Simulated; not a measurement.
## Magnetic state of Ti2FeS4 (Heideite) from several starts: cost of one run

PBEsol with U = 3 eV on Ti d and U = 4.5 eV on Fe d; plane-wave spin-polarised DFT, collinear, default PAW files, self-consistent single point. The cell holds 7 atoms.

The database entry behind the starting cell has ideal inner coordinates that were not refined, so it need not match the best structure at ambient conditions.

The same order again, its shells started from the orbital state of the lowest run.

input.yaml reads:

```yaml
crystal:
  lattice:
    - [6.6697945058, -1.7185, 0.0]
    - [6.6697945058, 1.7185, 0.0]
    - [-2.6473131945, 0.0, 5.3319735418]
  atoms:
    - { symbol: Ti, position: [0.25, 0.25, 0.25], spin: 1.0 }
    - { symbol: Ti, position: [0.75, 0.75, 0.75], spin: 1.0 }
    - { symbol: Fe, position: [0.0, 0.0, 0.0], spin: 4.0 }
    - { symbol: S, position: [0.375, 0.375, 0.04167] }
    - { symbol: S, position: [0.625, 0.625, 0.95833] }
    - { symbol: S, position: [0.875, 0.875, 0.54167] }
    - { symbol: S, position: [0.125, 0.125, 0.45833] }
magnetization:
  spin_polarized: true
kpoints:
  mp_grid: { grid: [8, 8, 6] }
hamiltonian:
  xc: pbesol
  hubbard:
    occupation_matrices:
      a0_more:
        matrix:
          - [0.639, -0.0015, 0.1798, 0.0573, 0.309]
          - [-0.0015, 0.2407, 0.0307, 0.0894, 0.0249]
          - [0.1798, 0.0307, 0.3149, 0.0367, 0.029]
          - [0.0573, 0.0894, 0.0367, 0.2286, 0.0688]
          - [0.309, 0.0249, 0.029, 0.0688, 0.3877]
      a0_less:
        matrix:
          - [0.0963, -0.0182, -0.0022, -0.029, -0.0173]
          - [-0.0182, 0.187, 0.0075, 0.074, -0.0067]
          - [-0.0022, 0.0075, 0.2169, 0.0016, -0.0792]
          - [-0.029, 0.074, 0.0016, 0.1885, 0.005]
          - [-0.0173, -0.0067, -0.0792, 0.005, 0.1504]
      a1_more:
        matrix:
          - [0.573, 0.017, -0.1979, 0.0157, -0.3248]
          - [0.017, 0.2346, -0.0378, 0.0773, -0.031]
          - [-0.1979, -0.0378, 0.3328, -0.0219, 0.0546]
          - [0.0157, 0.0773, -0.0219, 0.2229, -0.0421]
          - [-0.3248, -0.031, 0.0546, -0.0421, 0.431]
      a1_less:
        matrix:
          - [0.1019, -0.0256, 0.0034, -0.0332, 0.0167]
          - [-0.0256, 0.196, -0.0093, 0.0821, 0.0048]
          - [0.0034, -0.0093, 0.225, -0.0023, -0.0766]
          - [-0.0332, 0.0821, -0.0023, 0.1804, -0.004]
          - [0.0167, 0.0048, -0.0766, -0.004, 0.1531]
      a2_more:
        matrix:
          - [0.9878, 0.002, 0.0, 0.0012, 0.0011]
          - [0.002, 0.9918, -0.0004, 0.0052, -0.0005]
          - [0.0, -0.0004, 0.9959, 0.0009, -0.0007]
          - [0.0012, 0.0052, 0.0009, 0.9875, -0.0001]
          - [0.0011, -0.0005, -0.0007, -0.0001, 0.9859]
      a2_less:
        matrix:
          - [0.2011, -0.0239, -0.0039, -0.0328, -0.0099]
          - [-0.0239, 0.129, 0.0459, -0.2377, -0.0111]
          - [-0.0039, 0.0459, 0.0809, -0.1654, 0.0194]
          - [-0.0328, -0.2377, -0.1654, 0.8481, 0.0228]
          - [-0.0099, -0.0111, 0.0194, 0.0228, 0.1475]
    sites:
      - { site: 0, l: d, u_eff: 3.0, starting_ns: [{ spin: up, occupation_matrix: a0_more }, { spin: down, occupation_matrix: a0_less }] }
      - { site: 1, l: d, u_eff: 3.0, starting_ns: [{ spin: up, occupation_matrix: a1_more }, { spin: down, occupation_matrix: a1_less }] }
      - { site: 2, l: d, u_eff: 4.5, starting_ns: [{ spin: up, occupation_matrix: a2_more }, { spin: down, occupation_matrix: a2_less }] }
scf:
  occupations: { method: fermi_dirac, width: 0.02 }
  lower_state_search: "off"
checkpoint:
  write: ground.run
  compress: false
  write_wavefunctions: false
  write_every: 100000
```

Run with:

```bash
$ dft run input.yaml --threads 8 --pin off --max-ram 15360MiB --backend cpu --events-out ev --progress --plain --runs-dir out
```

The cutoff in use is 420 eV. For reference, a run of the same kind (14 atoms, 100 k-points, 84 bands, 4,739 plane waves and two spins; 51 SCF cycles) took 2.9 min and 3.3 GiB on the same hardware.

Q: Estimate wall time and peak memory on 8 threads of Intel Xeon at 2.70GHz, shared host.

A cutoff of 420 eV is a sphere of radius 10.5 Å⁻¹, so a cell of 122 Å³ holds about V·G³/6π² = 2,389 plane waves. Symmetry cuts the 8×8×6 mesh from 384 to 196 points. The run has 196 k-points, 42 bands, 2,359 plane waves and two spins. Taking the work of a cycle as k-points × spins × bands × plane waves, that is 0.49 times the reference, or 86 s at the reference's 51 cycles. The run needed 40 SCF cycles, which makes it about 67 s. One copy of the wavefunctions takes 0.58 GiB at 16 bytes a coefficient, against 1.2 GiB in the reference; grids, projectors and work arrays come on top. Measured: about 2 min, with a peak of 1.9 GiB. The run took longer than this simple count says.

[Logs and program files are shortened in this print: banners, set-up blocks, solver, clock and traceback lines can be left out without a mark of their own.]

[Logs are printed without paths, hosts, clocks, repeated set-up lines and the standing remarks that a program may print on its own settings, such as how far it seeks lower states.]

[Hosts, paths, dates, database ids (printed as entryN), source tags and the programs' standing remarks are cut or masked in the printed files.]

[Where a cell is said to come from a database of computed structures, the database is the Materials Project.]
